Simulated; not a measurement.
# H_i (bond centre, by O) (0) in a 72-atom cell of ZnO (P6_3mc), part 2 of 2

How does the lattice of ZnO (P6_3mc) respond to H_i (bond centre, by O) at charge 0, and which states lie at the filling edge? The model is a cell of 72 host atoms with 1 H put in.

Plane-wave PAW DFT, r2SCAN; relaxation and single points of a defect supercell.

So far: The starting structure; Geometry, r2SCAN.

### Step 3. Levels and charges at this geometry

Level of this step: plane-wave PAW DFT, r2SCAN; single point of a neutral defect supercell on the structure relaxed with r2SCAN; PAW set soft_1.

Defect states can disperse in a cell of this size, so the energy is taken again at a 2×2×2 shifted mesh, on the relaxed structure. This run also reports how far each state near the gap is spread, and the spin density at the nuclei.

The sampling is now a 2×2×2 shifted mesh.

q0_M1.point/input.yaml

```yaml
crystal:
  checkpoint: "../q0_M1.relax.run"
  host: checkpoint
basis:
  ecutwfc: 500
  xc_grid: 2
hamiltonian:
  xc: r2scan
  pseudopotentials: { kind: paw, paw: { folder: soft_1 } }
kpoints:
  mp_grid: { grid: [2, 2, 2], shift: [0.5, 0.5, 0.5] }
magnetization:
  spin_polarized: true
  initial_magnetization: 1
  spin_locking: { lock_magnetization: hard }
scf:
  occupations: { method: fermi_dirac, width: 0.01 }
  max_iter: 60
output:
  forces: true
  eigenvalues: true
  charged_corrections:
    epsilon: [5.3, 5.3, 5.34]
    static_epsilon: [10.07, 10.07, 10.93]
    defect_position: [0.5, 0.333333, 0.470078]
  eigenstates: { localisation: true }
  populations: true
  efg: {}
checkpoint:
  read: "../q0_M1.relax.run"
  write: "../q0_M1.point.run"
  compress: false
  write_wavefunctions: false
  write_every: 100000
```

The run is started by

```sh
> dft run input.yaml --threads 8 --pin off --max-ram 15073MiB --backend cpu --events-out ev --progress --plain --runs-dir out
```

Numbers of over 12 decimals in the logs are rounded to 6 here.

Output:

```text
[...]
crystal.checkpoint: the structure is that of <dir>, a `relax` run, at its step 14: its result, under r2scan at a charge of 0 e; 73 atoms read, 0 with a starting moment; crystal.structure_sha256 for this input is
[...]
Crystal: 73 atoms, lattice volume = 850.248 Å³
Basis set: ecut = 500 eV, 21561 PW (Γ), exchange–correlation on 144×144×160 points (8 copies of the dense FFT grid, shifted against one another)
Bands: 398, of which v1, the nominal top of the filled ones, is band 325 counted from 1 (324 counted from 0)
Symmetry: 1 space group operations
[...]
k-points: 4 of 8 (time reversal used)
[...]
Stability of the state it starts from, as read at its close in the collinear treatment: not read, because the mixer in use, unlike msr1, does not test its closes by its own steps (another_mixer); its run was given moments
Starting moments: Σ|m| = 1 μB on 73 of 73 sites; this step starts from the density that it was given
[...]
SCF iter   9: F=-140231.960557 eV  HF=-140231.960557 eV  |F-HF|=1.24e-8  |Δ(HF+E_count)|=   2.03e-8  Δρ=1.73e-6 (↑1.73e-6 ↓1.66e-6)  dr2=6.26e-8  dr2_τ=7.88e-10  dr2_m=3.76e-10  M=1.000 μB ∫|m|=1.023 μB  ethr=1.54e-11  ⟨swp⟩=4.4  Hψ=9316  notcnv=0
SCF 1 converged in 9 iterations: F = -140231.960557 eV  dr2 = 6.26e-8
[...]
this state was not tested for a lower state beside it, because the mixer in use, unlike msr1, does not test its closes by its own steps (another_mixer; see scf.mixing.algorithm and scf.lower_state_search)
SCF converged after 9 iterations
Magnetization: 1.0000 μB (325.0000 up, 324.0000 down)
Absolute magnetization: 1.0378 μB (∫|ρ↑−ρ↓|, with the PAW one-centre terms)
[...]
Per-site moments (μB) at R_I (Å): [(0.00204743, 0.809767), (0.00181074, 0.810662), (0.013368, 0.783086), [... 70 left out ...]
Free energy (F): -140231.960557 eV
[...]
Internal energy: -140231.960557 eV  (E = F + TS)
E sigma→0 (E₀):  -140231.960557 eV
Fermi energy:    9.196182 (↑ 9.844365, ↓ 7.910208) eV
[...]
--- Forces (eV/Å), atoms counted from 1 ---
  atom   1  Zn    -0.01355170    -0.00026422    -0.00678812
  atom   2  Zn     0.00586042    -0.00554566     0.00576576
  atom   3  O      0.02445620     0.01150343     0.00745164
  [... 23 atoms left out ...]
  atom  27  O     -0.03597420    -0.00253656     0.00405694
  atom  28  O      0.00254055    -0.00420190     0.00786298
  [... 1 atom left out ...]
  atom  30  Zn     0.01533486     0.00010639     0.00965659
  [... 1 atom left out ...]
  atom  32  O      0.00966922    -0.01691668    -0.01948751
  atom  33  Zn    -0.00203337     0.01232771    -0.00429026
  [... 1 atom left out ...]
  atom  35  O     -0.02242158    -0.05800828    -0.00210198
  [... 2 atoms left out ...]
  atom  38  Zn     0.00417541     0.00371342     0.00558581
  [... 23 atoms left out ...]
  atom  62  Zn     0.01022682    -0.00444429     0.00695048
  [... 10 atoms left out ...]
  atom  73  H      0.00600952     0.05242564    -0.01465485
  max |Σ_I F_I| component: 3.82e-3 eV/Å
--- PAW observables at the nuclei: V_zz in 10²¹ V/m², potentials from the cell's mean, atoms counted from 1 ---
  [... 4 lines on atoms farther from the defect left out ...]
  atom   3  O  V_zz =    +2.735323   η = 0.1199   by run symmetry: allowed
            electrostatic potential = -623.712886 V   contact ρ = 2156.039917 e/Å³   contact ρ_s (e/Å³): all electrons +0.637761, valence +0.629417
  [... 46 lines on atoms farther from the defect left out ...]
  atom  27  O  V_zz =    +2.671726   η = 0.1547   by run symmetry: allowed
[...]
atom  28  O  V_zz =    +0.971513   η = 0.5517   by run symmetry: allowed
[...]
atom  30  Zn V_zz =   +19.188671   η = 0.0592   by run symmetry: allowed
[...]
atom  32  O  V_zz =    +2.536592   η = 0.2802   by run symmetry: allowed
[...]
atom  33  Zn V_zz =    +7.343047   η = 0.3047   by run symmetry: allowed
[...]
atom  35  O  V_zz =   +11.401283   η = 0.0294   by run symmetry: allowed
[...]
atom  38  Zn V_zz =    +4.843976   η = 0.1324   by run symmetry: allowed
[...]
atom  62  Zn V_zz =    +4.826959   η = 0.1138   by run symmetry: allowed
[...]
atom  73  H  V_zz =    +4.483462   η = 0.0255   by run symmetry: allowed
[...]
--- Band table (eV; the first three rows and the last of 8) ---
[...]
[... further k-points left out ...]
--- Löwdin populations: 73 sites ---
  site symbol       q [e]    m [muB]
     0     Zn     10.5290     0.0166
     1     Zn     10.5289     0.0133
     2      O      7.3033     0.0147
  [... 23 atoms left out ...]
    26      O      7.3031     0.0144
    27      O      7.3181     0.0106
  [... 1 atom left out ...]
    29     Zn     10.5913     0.0353
  [... 1 atom left out ...]
    31      O      7.3085     0.0144
    32     Zn     10.5291     0.0141
  [... 1 atom left out ...]
    34      O      7.0192     0.0092
  [... 2 atoms left out ...]
    37     Zn     10.5296     0.0179
  [... 23 atoms left out ...]
    61     Zn     10.5285     0.0168
  [... 10 atoms left out ...]
    72      H      0.6854     0.0089
  spilling = 0.009208 (of n_electrons = 649.000000)
```

It took 4.3 min on 8 threads of Arm Neoverse V1, shared host; peak memory 10 GiB; 33 min of CPU time.

The column dr2 measures how far the density is from self-consistency, as an energy; F and HF (Harris–Foulkes) agree once it is small.

Under r2SCAN at a 2×2×2 shifted mesh the largest force component on this structure is 0.06 eV/Å.

From eigenstates.tsv, first k-point; energies on the run's zero. The participation number counts the atoms that a state is spread over, of 73; bands count from 0.

```csv
spin,band,energy (eV),occupation,participation,largest share on,share
down,318,6.480,1.00,51.8,O12,0.04
down,319,6.544,1.00,48.5,O12,0.03
down,320,6.553,1.00,51.9,O39,0.04
down,321,6.561,1.00,54.9,O31,0.04
down,322,6.689,1.00,57.8,O51,0.03
down,323,6.770,1.00,54.3,O23,0.03
down,324,9.511,0.00,70.1,Zn30,0.03
down,325,10.312,0.00,52.4,Zn30,0.05
down,326,10.451,0.00,59.7,Zn45,0.03
down,327,10.669,0.00,69.0,H73,0.02
down,328,11.272,0.00,55.7,Zn30,0.03
up,319,6.527,1.00,48.3,O12,0.03
up,320,6.535,1.00,52.0,O44,0.04
up,321,6.543,1.00,54.8,O31,0.04
up,322,6.672,1.00,57.8,O51,0.03
up,323,6.753,1.00,54.2,O23,0.03
up,324,9.467,1.00,69.7,Zn30,0.03
up,325,10.264,0.00,51.8,Zn30,0.05
up,326,10.412,0.00,59.7,Zn45,0.03
up,327,10.628,0.00,68.7,H73,0.02
up,328,11.229,0.00,55.6,Zn30,0.03
up,329,11.340,0.00,58.7,O55,0.03
```

Valence electrons by atom (Löwdin), nearest atoms first, with the excess over far atoms of the same element, which can also hold differences between inequivalent host sites (the log counts sites from 0):

```csv
atom,distance from the centre (Å),electrons,excess
H73,0.41,0.685,-
O35,1.22,7.019,-0.300
Zn30,1.71,10.591,0.061
O27,2.51,7.303,-0.016
O3,2.52,7.303,-0.016
Zn38,2.57,10.530,-0.001
Zn62,2.58,10.529,-0.002
O32,2.60,7.309,-0.011
```

The atoms' spheres hold 0.44 of the 1 μB, none over 0.02 μB.

Isotropic hyperfine couplings from the contact spin densities (Fermi contact term with core polarisation, no dipolar part), the largest:

```csv
atom,isotope,distance from the centre (Å),contact spin density (e/Å³),A (MHz)
Zn30,67Zn,1.71,1.47,61.2
O3,17O,2.52,0.638,-57.3
O27,17O,2.51,0.632,-56.7
O32,17O,2.60,0.612,-54.9
O19,17O,4.68,0.508,-45.6
O48,17O,4.66,0.507,-45.5
O24,17O,4.66,0.495,-44.5
O40,17O,3.36,0.475,-42.7
O11,17O,3.37,0.458,-41.1
O64,17O,3.37,0.452,-40.6
```

From the caveats of place-levels on the r2SCAN run of this state at a 2×2×2 shifted mesh, each cut to its opening words:

- charge 0 (1 μB): a band-filling correction moves a carrier to the host's band edge, which changes its energy by -0.792 eV
- charge 0 (1 μB): its moments are held at its close (magnetization.spin_locking), by a field of 0.270 eV a Bohr magneton, and its energy and levels are of the state that this [...]
- charge 0 (1 μB): flagged: stability check not made

### Step 4. Results

```yaml
charge: 0
total_moment: 1.00 μB, locked in the input
energy_gained_in_the_first_finished_relaxation_of_this_state_as_set_up: 7.70 eV, from the start as set up
largest_displacement_from_the_places_given_at_the_start: 0.73 Å
neighbours_of_h73: O 0.97, Zn 2.02, Zn 2.32, Zn 2.53, Zn 2.54, O 2.62, O 2.63 Å
states_at_the_filling_edge: highest filled above lowest empty
```

What this shows: At charge 0 the cell relaxes by 7.70 eV from its start (a figure that depends in part on that start) in its first finished relaxation; after the last one (r2SCAN) atoms stand up to 0.73 Å from the places given at the start. place-levels (r2SCAN) holds charge 0 at 1 μB, and puts (+1/0) at 1.26 eV (with band filling) and (0/−1) at 1.26 eV (with band filling) above the valence top, with a gap of 1.23 eV. The energy fell by 7.696 eV from the randomly displaced start; against the sites as typed, Zn30 ends farthest off, by 0.73 Å, once the mean shift is taken out. Under r2SCAN at a 2×2×2 shifted mesh, the highest filled level lies above the lowest empty one, over k-points or spin channels, under a smearing of 0.01 eV. Under r2SCAN at a 2×2×2 shifted mesh, the place-levels run that reads this state adds a band-filling term of -0.79 eV, which it does where it finds carriers beyond a band edge of the host. Under r2SCAN the spin or a carrier reads as spread out; as far as it is, those hyperfine couplings shrink as the cell grows and aren't those of a centre alone. Keep in mind: r2SCAN makes the gap too small and tends to spread out bound carriers.

[Logs are printed without paths, hosts, clocks, repeated set-up lines and the standing remarks that a program may print on its own settings, such as how far it seeks lower states.]

[Hosts, paths, dates, database ids (printed as entryN), source tags and the programs' standing remarks are cut or masked in the printed files.]

[A defect's name tells the site on which it was built; relaxed atoms can leave that site.]

[For some hosts the program warned that the k-mesh of the response run may be too coarse for force constants and the static dielectric constant; such warnings are not shown here.]
